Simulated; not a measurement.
## Collinear magnetic orders of SrCu2As2

Aim: find out whether SrCu2As2 carries moments, and which collinear order costs least.

Main program and level: unnamed code; PBE; plane-wave spin-polarised DFT, collinear, PAW, self-consistent single point; PAW set soft_1.

## (1) The structure

The structure is tetragonal, space group I4/mmm (No. 139). Conventional cell: a = 4.186 Å, b = 4.186 Å, c = 10.822 Å, α = 90.00°, β = 90.00°, γ = 90.00°. Nearest to Sr lie 8 As at 3.28 Å and 8 Cu at 3.42 Å. Nearest to Cu lie 4 As at 2.46 Å and 4 Cu at 2.96 Å and 4 Sr at 3.42 Å. Nearest to As lie 4 Cu at 2.46 Å and 1 As at 2.81 Å and 4 Sr at 3.28 Å. Farther neighbours are not listed.

## (2) Run 1 (ferro ++)

The first start has every moment pointing the same way.

Contents of input.yaml:

```yaml
crystal:
  lattice:
    - [-2.0927710512, 2.0927710512, 5.4109301917]
    - [2.0927710512, -2.0927710512, 5.4109301917]
    - [2.0927710512, 2.0927710512, -5.4109301917]
  atoms:
    - { symbol: Sr, position: [0.0, 0.0, 0.0] }
    - { symbol: Cu, position: [0.25, 0.75, 0.5], spin: 0.5 }
    - { symbol: Cu, position: [0.75, 0.25, 0.5], spin: 0.5 }
    - { symbol: As, position: [0.62973143, 0.62973143, 0.0] }
    - { symbol: As, position: [0.37026857, 0.37026857, 0.0] }
magnetization:
  spin_polarized: true
kpoints:
  mp_grid: { grid: [10, 10, 10] }
hamiltonian:
  xc: pbe
  pseudopotentials: { kind: paw, paw: { folder: soft_1 } }
scf:
  occupations: { method: fermi_dirac, width: 0.05 }
  lower_state_search: "off"
checkpoint:
  write: ground.run
  compress: false
  write_wavefunctions: false
  write_every: 100000
```

Run with:

```console
$ dft run input.yaml --threads 4 --pin off --max-ram 8192MiB --backend cpu --events-out ev --progress --plain --runs-dir out
```

Numbers of over 12 decimals in the logs are rounded to 6 here.

What it wrote:

```text
basis.fft_grid_basis auto: the FFT boxes are laid along the combinations [[1, 0, 1], [0, 1, 1], [0, 0, 1]] of the cell's own vectors, 4.186, 4.186 and 6.167 Å long. The dense box has 30×30×45 points. Along the cell's own vectors, as sized, it would have 45×45×45, 2.25 times as many. Of the 16 symmetry operations that the crystal satisfies within crystal.symmetry.tolerance (time reversal apart; of a slab, those that k [...]
Engine: dft, x86_64-unknown-linux-gnu
Pseudopotentials: kind: paw
Pseudopotential: Sr, paw, valence charge 10, recommended cutoff 420 eV (normal), soft_1/Sr.paw
Pseudopotential: Cu, paw, valence charge 19, recommended cutoff 420 eV (normal), soft_1/Cu.paw
Pseudopotential: As, paw, valence charge 15, recommended cutoff 420 eV (normal), soft_1/As.paw
Functional definition: PBE
  parameter kappa = 0.804
  parameter beta = 0.066725
  exchange = pbe_x(kappa = kappa, mu = beta*pi^2/3)
  correlation = pbe_c(beta = beta)
Crystal: 5 atoms, lattice volume = 94.793 Å³
Basis set: ecut = 420 eV, 1831 PW (Γ), FFT grids on a1+a3, a2+a3, a3
Bands: 48, of which v1, the nominal top of the filled ones, is band 39 counted from 1 (38 counted from 0)
Symmetry: 16 space group operations
Space group: I4/mmm (ITA 139), of the structure as read, at distance tolerance 4.6e-5 Å
Magnetic group: BNS 139.531 (UNI 1191), of the structure as read, at distance tolerance 4.6e-5 Å
k-points: 102 of 1000
Non-local potential: Sr, projectors of the file, l = 0: 3, l = 1: 2, l = 2: 2
Non-local potential: Cu, projectors of the file, l = 0: 3, l = 1: 2, l = 2: 3, l = 3: 1
Non-local potential: As, projectors of the file, l = 0: 2, l = 1: 2, l = 2: 3, l = 3: 1
PAW form: soft (Blöchl's): semilocal exchange-correlation on the pseudo side does not see the compensation charge
PAW one-centre angular grid: Sr, 110 points (default); XC on 64 Gauss nodes
PAW one-centre angular grid: Cu, 590 points (default); XC on 64 Gauss nodes
PAW one-centre angular grid: As, 590 points (default); XC on 64 Gauss nodes
Initial density: superposition of atomic densities (chi_scale 0.1, normalization cell, long waves kept (reshape's long-wave potential 0.00 eV rms))
Starting moments: Σ|m| = 1 μB on 2 of 5 sites
Initial wavefunctions: pseudopotential atomic-orbital guess
Functional: x = pbe(κ = 0.804, μ = 0.219515), c = pbe(β = 0.066725)
SCF iter   1: F=—  HF=-26522.605067 eV  |F-HF|=—  |Δ(HF+E_count)|=         —  Δρ=2.62e-1 (↑2.37e-1 ↓2.62e-1)  dr2=2.05e2  dr2_m=1.70e-1  M=1.193 μB ∫|m|=1.391 μB  β_m=1.00  ethr=3.10e-3  ⟨swp⟩=9.3  Hψ=46515  notcnv=0
preconditioner: auto → Kerker (q_TF=auto, 2.641 Å⁻¹)  [metal: Δε(μ)=0.004 eV  Ē_g=8.707 eV  σ=0.050 eV  W_gap=0.02  n_scr=32 (ndim 8)  ℏωp=24.1 eV  f_vac=0.000  D(μ)=4.98/eV (n_scr^D=36)]
spin=Collinear: Kerker preconditioning applied to the charge; magnetization (m = ρ↑ − ρ↓) channel mixes plain (no charge-response kernel on spin).
SCF iter   2: F=—  HF=-26517.297911 eV  |F-HF|=—  |Δ(HF+E_count)|=    5.31e0  Δρ=1.48e-1 (↑5.89e-2 ↓1.48e-1)  dr2=1.82e1  dr2_m=1.98e0  M=0.034 μB ∫|m|=0.114 μB  β_m=0.30  ethr=3.10e-3  ⟨swp⟩=4.0  Hψ=30223  notcnv=0  defer=245
SCF iter   3: F=—  HF=-26509.661093 eV  |F-HF|=—  |Δ(HF+E_count)|=    7.64e0  Δρ=4.62e-2 (↑2.26e-2 ↓4.62e-2)  dr2=1.21e0  dr2_m=8.16e-1  M=0.109 μB ∫|m|=0.183 μB  β_m=0.30  ethr=3.10e-3  ⟨swp⟩=3.9  Hψ=24389  notcnv=0  defer=451
SCF iter   4: F=—  HF=-26509.742384 eV  |F-HF|=—  |Δ(HF+E_count)|=   8.13e-2  Δρ=4.67e-2 (↑4.67e-2 ↓8.38e-3)  dr2=2.78e0  dr2_m=3.96e-1  M=0.109 μB ∫|m|=0.185 μB  β_m=0.30  ethr=1.55e-3  ⟨swp⟩=2.2  Hψ=20865  notcnv=0  defer=436
SCF iter   5: F=—  HF=-26509.528324 eV  |F-HF|=—  |Δ(HF+E_count)|=   2.14e-1  Δρ=3.38e-2 (↑5.07e-3 ↓3.38e-2)  dr2=5.64e-1  dr2_m=2.79e-1  M=0.053 μB ∫|m|=0.102 μB  β_m=0.30  ethr=1.55e-3  ⟨swp⟩=3.5  Hψ=16228  notcnv=0  defer=447
SCF iter   6: F=—  HF=-26509.529233 eV  |F-HF|=—  |Δ(HF+E_count)|=   9.09e-4  Δρ=2.40e-2 (↑4.03e-3 ↓2.40e-2)  dr2=2.88e-1  dr2_m=1.52e-1  M=0.041 μB ∫|m|=0.082 μB  β_m=0.30  ethr=7.23e-4  ⟨swp⟩=1.5  Hψ=11628  notcnv=0  defer=452
Mixer restart at iter 6: flushing history
spin-set hold released at iteration 6 (site moments contracting): the magnetisation degrees of freedom join the quasi-Newton model from the next iteration; the mixer history was flushed
SCF iter   7: F=—  HF=-26509.502004 eV  |F-HF|=—  |Δ(HF+E_count)|=   2.72e-2  Δρ=1.67e-2 (↑3.70e-3 ↓1.67e-2)  dr2=1.30e-1  dr2_m=8.28e-2  M=0.032 μB ∫|m|=0.066 μB  β_m=0.65  ethr=3.70e-4  ⟨swp⟩=1.0  Hψ=9315  notcnv=0  defer=458
SCF iter   8: F=—  HF=-26509.456608 eV  |F-HF|=—  |Δ(HF+E_count)|=   4.54e-2  Δρ=2.77e-3 (↑9.78e-4 ↓2.77e-3)  dr2=1.06e-2  dr2_m=9.51e-4  M=0.005 μB ∫|m|=0.016 μB  β_m=0.58  ethr=1.67e-4  ⟨swp⟩=2.0  Hψ=13570  notcnv=0  defer=469
SCF iter   9: F=—  HF=-26509.454380 eV  |F-HF|=—  |Δ(HF+E_count)|=   2.23e-3  Δρ=3.19e-3 (↑3.19e-3 ↓1.38e-3)  dr2=1.02e-2  dr2_m=8.35e-4  M=0.005 μB ∫|m|=0.014 μB  β_m=0.79  ethr=1.36e-5  ⟨swp⟩=2.0  Hψ=18449  notcnv=0  defer=472
SCF iter  10: F=—  HF=-26509.457624 eV  |F-HF|=—  |Δ(HF+E_count)|=   3.24e-3  Δρ=5.25e-4 (↑4.51e-4 ↓5.25e-4)  dr2=6.25e-4  dr2_m=1.56e-4  M=0.002 μB ∫|m|=0.006 μB  β_m=0.86  ethr=1.31e-5  ⟨swp⟩=2.0  Hψ=12865  notcnv=0  defer=472
SCF iter  11: F=—  HF=-26509.457564 eV  |F-HF|=—  |Δ(HF+E_count)|=   5.94e-5  Δρ=1.61e-4 (↑1.49e-4 ↓1.61e-4)  dr2=1.74e-4  dr2_m=5.19e-6  M=0.001 μB ∫|m|=0.002 μB  β_m=0.72  ethr=8.02e-7  ⟨swp⟩=2.0  Hψ=15861  notcnv=0  defer=472
SCF iter  12: F=—  HF=-26509.457463 eV  |F-HF|=—  |Δ(HF+E_count)|=   1.02e-4  Δρ=8.63e-5 (↑8.10e-5 ↓8.63e-5)  dr2=8.47e-5  dr2_m=1.39e-7  M=0.000 μB ∫|m|=0.001 μB  β_m=0.86  ethr=2.23e-7  ⟨swp⟩=2.0  Hψ=15565  notcnv=0  defer=472
SCF iter  13: F=—  HF=-26509.457453 eV  |F-HF|=—  |Δ(HF+E_count)|=   9.98e-6  Δρ=6.11e-5 (↑3.48e-5 ↓6.11e-5)  dr2=7.58e-6  dr2_m=2.22e-7  M=-0.000 μB ∫|m|=0.000 μB  β_m=0.93  ethr=1.09e-7  ⟨swp⟩=2.0  Hψ=13158  notcnv=0  defer=472
SCF iter  14: F=—  HF=-26509.457455 eV  |F-HF|=—  |Δ(HF+E_count)|=   1.89e-6  Δρ=9.34e-6 (↑4.33e-6 ↓9.34e-6)  dr2=1.59e-7  dr2_m=1.99e-8  M=-0.000 μB ∫|m|=0.000 μB  β_m=0.97  ethr=9.72e-9  ⟨swp⟩=2.0  Hψ=13282  notcnv=0  defer=472
SCF iter  15: F=-26509.457455 eV  HF=-26509.457455 eV  |F-HF|=2.28e-9  |Δ(HF+E_count)|=   3.33e-8  Δρ=1.56e-6 (↑1.53e-6 ↓1.56e-6)  dr2=1.46e-8  dr2_m=5.97e-11  M=-0.000 μB ∫|m|=0.000 μB  ethr=1.28e-10  ⟨swp⟩=3.0  Hψ=23975  notcnv=0
WARN: the starting moments were not kept: the SCF closed with an absolute magnetisation of 1.7e-5 μB, where they sum to 1 μB in size (2 sites). That is at most 0.1 of that sum. Measured as dr2_m measures the in/out step, that magnetisation stands 2.3e-11 eV from none, at or under the dr2_threshold of 1.0e-7 eV: it is no larger than a step whose dr2_m would equal this threshold. The system may hold no moment; this SCF [...]
SCF 1 converged in 15 iterations: F = -26509.457455 eV  dr2 = 1.46e-8
  greatest PAW one-centre occupation: 1.000 electrons in one spin orbital (limit 2), on the Cu atom at site 2 (counted from 0), in its partial waves of l = 0
SCF converged after 15 iterations
Magnetization: -0.0000 μB (39.0000 up, 39.0000 down)
Absolute magnetization: 0.0000 μB (∫|ρ↑−ρ↓|, with the PAW one-centre terms)
Spin contamination: 0.0000 ħ² per cell (⟨S²⟩ above its minimum at these occupations)
Per-site moments (μB) at R_I (Å): [(2.539246157486625e-7, 1.351239), (-6.645848616976411e-7, 1.016599), (-6.64584861442155e-7, 1.016599), (-2.9720541009491515e-6, 1.016599), (-2.972054101015926e-6, 1.016599)]
Free energy (F): -26509.457455 eV
Harris-Foulkes:  -26509.457455 eV  (|F-HF|=2.28e-9)
Internal energy: -26509.439823 eV  (E = F + TS)
E sigma→0 (E₀):  -26509.448639 eV
Entropy (-TS):   -0.017632 eV (-3.526 meV/atom)
Fermi energy:    12.029092 eV
--- Per-component energies (eV) ---
  E_band       = -1387.865238
  E_kinetic    = 952.241734
  E_local      = -16569.796786  (includes V_loc(G=0)·N_el)
  E_nonlocal   = 1230.815050
  E_hartree    = 7617.970333
  E_xc         = -455.254135
  E_vxc        = -482.961234  (∫ρ·V_xc dr)
  E_paw        = -10349.797986  (= ΣΔE_a)
  E_vpaw       = -1754.107330  (= ΣTr[D̂ρ^β])
  E_aug_tail   = 0.001932  (compensation charges beyond the density's cutoff)
  E_ewald      = -8935.619963
  E_smearing   = -0.017632  (= −TS)
  E_closure    = -0.000000  (closes the sum)
  Σ components = -26509.457455   (vs F -26509.457455, Δ=0.00e0)
```

The job ended after 8.7 s (4 threads of Intel Xeon Platinum 8559C (Emerald Rapids), shared host; peak memory 0.91 GiB).

The column dr2 measures how far the density is from self-consistency, as an energy; F and HF (Harris–Foulkes) agree once it is small.

The site moment vanishes on all atoms.

The run ends non-magnetic by the rule used here (no moment over 0.15 μB; the largest is 0.000).

## (3) Order 2, typed as antiferro q=(1/2,1/2,1/2) +−+−

Wavevectors q are in fractions of the reciprocal vectors of the first cell as typed.

Opposed moments come next; the k mesh has the same density, so that energies compare.

This order needs a doubled cell of 10 atoms.

input.yaml, the sections that differ from step 2:

```yaml
crystal:
  lattice:
    - [-4.1855421024, 4.1855421024, 10.8218603834]
    - [0.0, 0.0, 10.8218603834]
    - [0.0, 4.1855421024, 0.0]
  atoms:
    - { symbol: Sr, position: [0.0, 0.0, 0.0] }
    - { symbol: Sr, position: [0.5, 0.0, 0.0] }
    - { symbol: Cu, position: [0.5, 0.75, 0.5], spin: 0.5 }
    - { symbol: Cu, position: [0.0, 0.75, 0.5], spin: -0.5 }
    - { symbol: Cu, position: [0.0, 0.25, 0.5], spin: 0.5 }
    - { symbol: Cu, position: [0.5, 0.25, 0.5], spin: -0.5 }
    - { symbol: As, position: [0.0, 0.62973143, 0.0] }
    - { symbol: As, position: [0.5, 0.62973143, 0.0] }
    - { symbol: As, position: [0.0, 0.37026857, 0.0] }
    - { symbol: As, position: [0.5, 0.37026857, 0.0] }
kpoints:
  mp_grid: { grid: [5, 10, 10] }
# magnetization, hamiltonian, scf, checkpoint: as in step 2
```

What it wrote:

```text
[...]
Crystal: 10 atoms, lattice volume = 189.586 Å³
Basis set: ecut = 420 eV, 3653 PW (Γ)
Bands: 95, of which v1, the nominal top of the filled ones, is band 78 counted from 1 (77 counted from 0)
[... 1 set-up line as in the run before ...]
[...]
k-points: 63 of 500
[...]
Starting moments: Σ|m| = 2 μB on 4 of 10 sites
Starting magnetic order: antiferromagnet; a translation exchanges its spin sublattices: spin-degenerate at every k-point
[...]
SCF iter   1: F=—  HF=-53045.237156 eV  |F-HF|=—  |Δ(HF+E_count)|=         —  Δρ=2.51e-1 (↑2.51e-1 ↓2.51e-1)  dr2=4.14e2  dr2_m=4.80e-1  M=0.000 μB ∫|m|=2.942 μB  β_m=1.00  ethr=3.10e-3  ⟨swp⟩=8.7  Hψ=28346  notcnv=0  defer=7
[...]
SCF iter  16: F=-53018.914910 eV  HF=-53018.914910 eV  |F-HF|=1.43e-9  |Δ(HF+E_count)|=   9.74e-9  Δρ=7.15e-7 (↑7.15e-7 ↓7.15e-7)  dr2=4.56e-9  dr2_m=1.12e-10  M=0.000 μB ∫|m|=0.000 μB  ethr=2.00e-11  ⟨swp⟩=1.0  Hψ=14230  notcnv=0
[...]
SCF 1 converged in 16 iterations: F = -53018.914910 eV  dr2 = 4.56e-9
[...]
SCF converged after 16 iterations
Magnetization: 0.0000 μB (78.0000 up, 78.0000 down)
Absolute magnetization: 0.0000 μB (∫|ρ↑−ρ↓|, with the PAW one-centre terms)
[...]
Per-site moments (μB) at R_I (Å): [(1.3650438566535083e-16, 1.351239), (-1.3650433234224607e-16, 1.351239), (8.172302509429559e-7, 1.016599), (-8.172302509429559e-7, 1.016599), (8.172302515048261e-7, 1.016599), (-8.172302515048261e-7, 1.016599), (-8.23027623232411e-7, 1.016599), (8.230276232324106e-7, 1.016599), (8.230276234273358e-7, 1.016599), (-8.230276234273355e-7, 1.016599)]
Free energy (F): -53018.914910 eV
[...]
Internal energy: -53018.879646 eV  (E = F + TS)
E sigma→0 (E₀):  -53018.897278 eV
Entropy (-TS):   -0.035264 eV (-3.526 meV/atom)
Fermi energy:    12.029091 eV
[...]
```

Wall time 15 s (4 threads); peak memory 1.7 GiB; 59 s of CPU time.

The site moment vanishes on all atoms.

The run ends non-magnetic by the rule used here (no moment over 0.15 μB; the largest is 0.000).

## (4) Run 3 (antiferro +−)

A self-consistent run from these starting moments shows which magnetic state they lead to.

input.yaml, the sections that differ from step 3:

```yaml
crystal:
  lattice:
    - [-2.0927710512, 2.0927710512, 5.4109301917]
    - [2.0927710512, -2.0927710512, 5.4109301917]
    - [2.0927710512, 2.0927710512, -5.4109301917]
  atoms:
    - { symbol: Sr, position: [0.0, 0.0, 0.0] }
    - { symbol: Cu, position: [0.25, 0.75, 0.5], spin: 0.5 }
    - { symbol: Cu, position: [0.75, 0.25, 0.5], spin: -0.5 }
    - { symbol: As, position: [0.62973143, 0.62973143, 0.0] }
    - { symbol: As, position: [0.37026857, 0.37026857, 0.0] }
kpoints:
  mp_grid: { grid: [10, 10, 10] }
# magnetization, hamiltonian, scf, checkpoint: as in step 3
```

What it wrote:

```text
[...]
Crystal: 5 atoms, lattice volume = 94.793 Å³
Basis set: ecut = 420 eV, 1831 PW (Γ), FFT grids on a1+a3, a2+a3, a3
Bands: 48, of which v1, the nominal top of the filled ones, is band 39 counted from 1 (38 counted from 0)
Symmetry: 8 space group operations
[...]
k-points: 102 of 1000 (time reversal used)
[...]
Per-site moments (μB) at R_I (Å): [(-1.427917747702923e-9, 1.351239), (4.499346375933542e-7, 1.016599), (-4.438340561503163e-7, 1.016599), (2.9736627775775464e-9, 1.016599), (2.9736623183926316e-9, 1.016599)]
Free energy (F): -26509.457455 eV
[...]
Internal energy: -26509.439823 eV  (E = F + TS)
E sigma→0 (E₀):  -26509.448639 eV
Entropy (-TS):   -0.017632 eV (-3.526 meV/atom)
Fermi energy:    12.029090 eV
[...]
[key lines of the parts left out:]
SCF converged after 17 iterations
Magnetization: 0.0000 μB (39.0000 up, 39.0000 down)
```

The job ended after 16 s (4 threads; peak memory 0.9 GiB; 62 s of CPU time).

The site moment vanishes on all atoms.

The run ends non-magnetic by the rule used here (no moment over 0.15 μB; the largest is 0.000).

## (5) Order 4, typed as antiferro q=(0,0,1/2) +−−+

A self-consistent run from these starting moments shows which magnetic state they lead to.

The cell is doubled to 10 atoms to hold this order.

input.yaml, the sections that differ from step 4:

```yaml
crystal:
  lattice:
    - [-2.0927710512, 2.0927710512, 5.4109301917]
    - [2.0927710512, -2.0927710512, 5.4109301917]
    - [4.1855421024, 4.1855421024, -10.8218603834]
  atoms:
    - { symbol: Sr, position: [0.0, 0.0, 0.0] }
    - { symbol: Sr, position: [0.0, 0.0, 0.5] }
    - { symbol: Cu, position: [0.25, 0.75, 0.25], spin: 0.5 }
    - { symbol: Cu, position: [0.25, 0.75, 0.75], spin: -0.5 }
    - { symbol: Cu, position: [0.75, 0.25, 0.25], spin: -0.5 }
    - { symbol: Cu, position: [0.75, 0.25, 0.75], spin: 0.5 }
    - { symbol: As, position: [0.62973143, 0.62973143, 0.0] }
    - { symbol: As, position: [0.62973143, 0.62973143, 0.5] }
    - { symbol: As, position: [0.37026857, 0.37026857, 0.0] }
    - { symbol: As, position: [0.37026857, 0.37026857, 0.5] }
kpoints:
  mp_grid: { grid: [10, 10, 5] }
# magnetization, hamiltonian, scf, checkpoint: as in step 4
```

What it wrote:

```text
[...]
Crystal: 10 atoms, lattice volume = 189.586 Å³
Basis set: ecut = 420 eV, 3693 PW (Γ), FFT grids on a1+a2+a3, a2, −a1+a2
Bands: 95, of which v1, the nominal top of the filled ones, is band 78 counted from 1 (77 counted from 0)
[... 1 set-up line as in the run before ...]
[...]
k-points: 93 of 500
[...]
Starting moments: Σ|m| = 2 μB on 4 of 10 sites
[...]
Free energy (F): -53018.914889 eV
[...]
Internal energy: -53018.879625 eV  (E = F + TS)
E sigma→0 (E₀):  -53018.897257 eV
Entropy (-TS):   -0.035264 eV (-3.526 meV/atom)
Fermi energy:    12.029088 eV
[...]
[key lines of the parts left out:]
SCF converged after 15 iterations
Magnetization: 0.0000 μB (78.0000 up, 78.0000 down)
```

Elapsed: 17 s, on 4 threads; peak memory 2.1 GiB; 68 s of CPU time.

The run ends non-magnetic by the rule used here (no moment over 0.15 μB; the largest is 0.000).

## (6) What came out

```json
{"lowest state found": "non-magnetic", "starts that kept a moment": "0 of 4"}
```

**Reading.** None of the 4 starts keeps a moment, so these runs find no magnetism at this level; orders in larger cells may still exist. The runs' energies spread over 0.0021 meV an atom.

Caveats: Only free energies at a smearing of 0.05 eV are compared; with states at the Fermi level the differences shift at zero width. Only 1 distinct collinear end states were compared; further patterns, canted and longer-period orders are not in the ranking. The cell is a computed entry of a database, at its computed volume; whether it is the phase that this substance takes at low temperature was not checked, so the results belong to this structure alone. The program's own search for lower states was off in the run that this rests on.

[Logs and program files are shortened in this print: banners, set-up blocks, solver, clock and traceback lines can be left out without a mark of their own.]

[Logs are printed without paths, hosts, clocks, repeated set-up lines and the standing remarks that a program may print on its own settings, such as how far it seeks lower states.]

[Hosts, paths, dates, database ids (printed as entryN), source tags and the programs' standing remarks are cut or masked in the printed files.]

[Where a cell is said to come from a database of computed structures, the database is the Materials Project.]
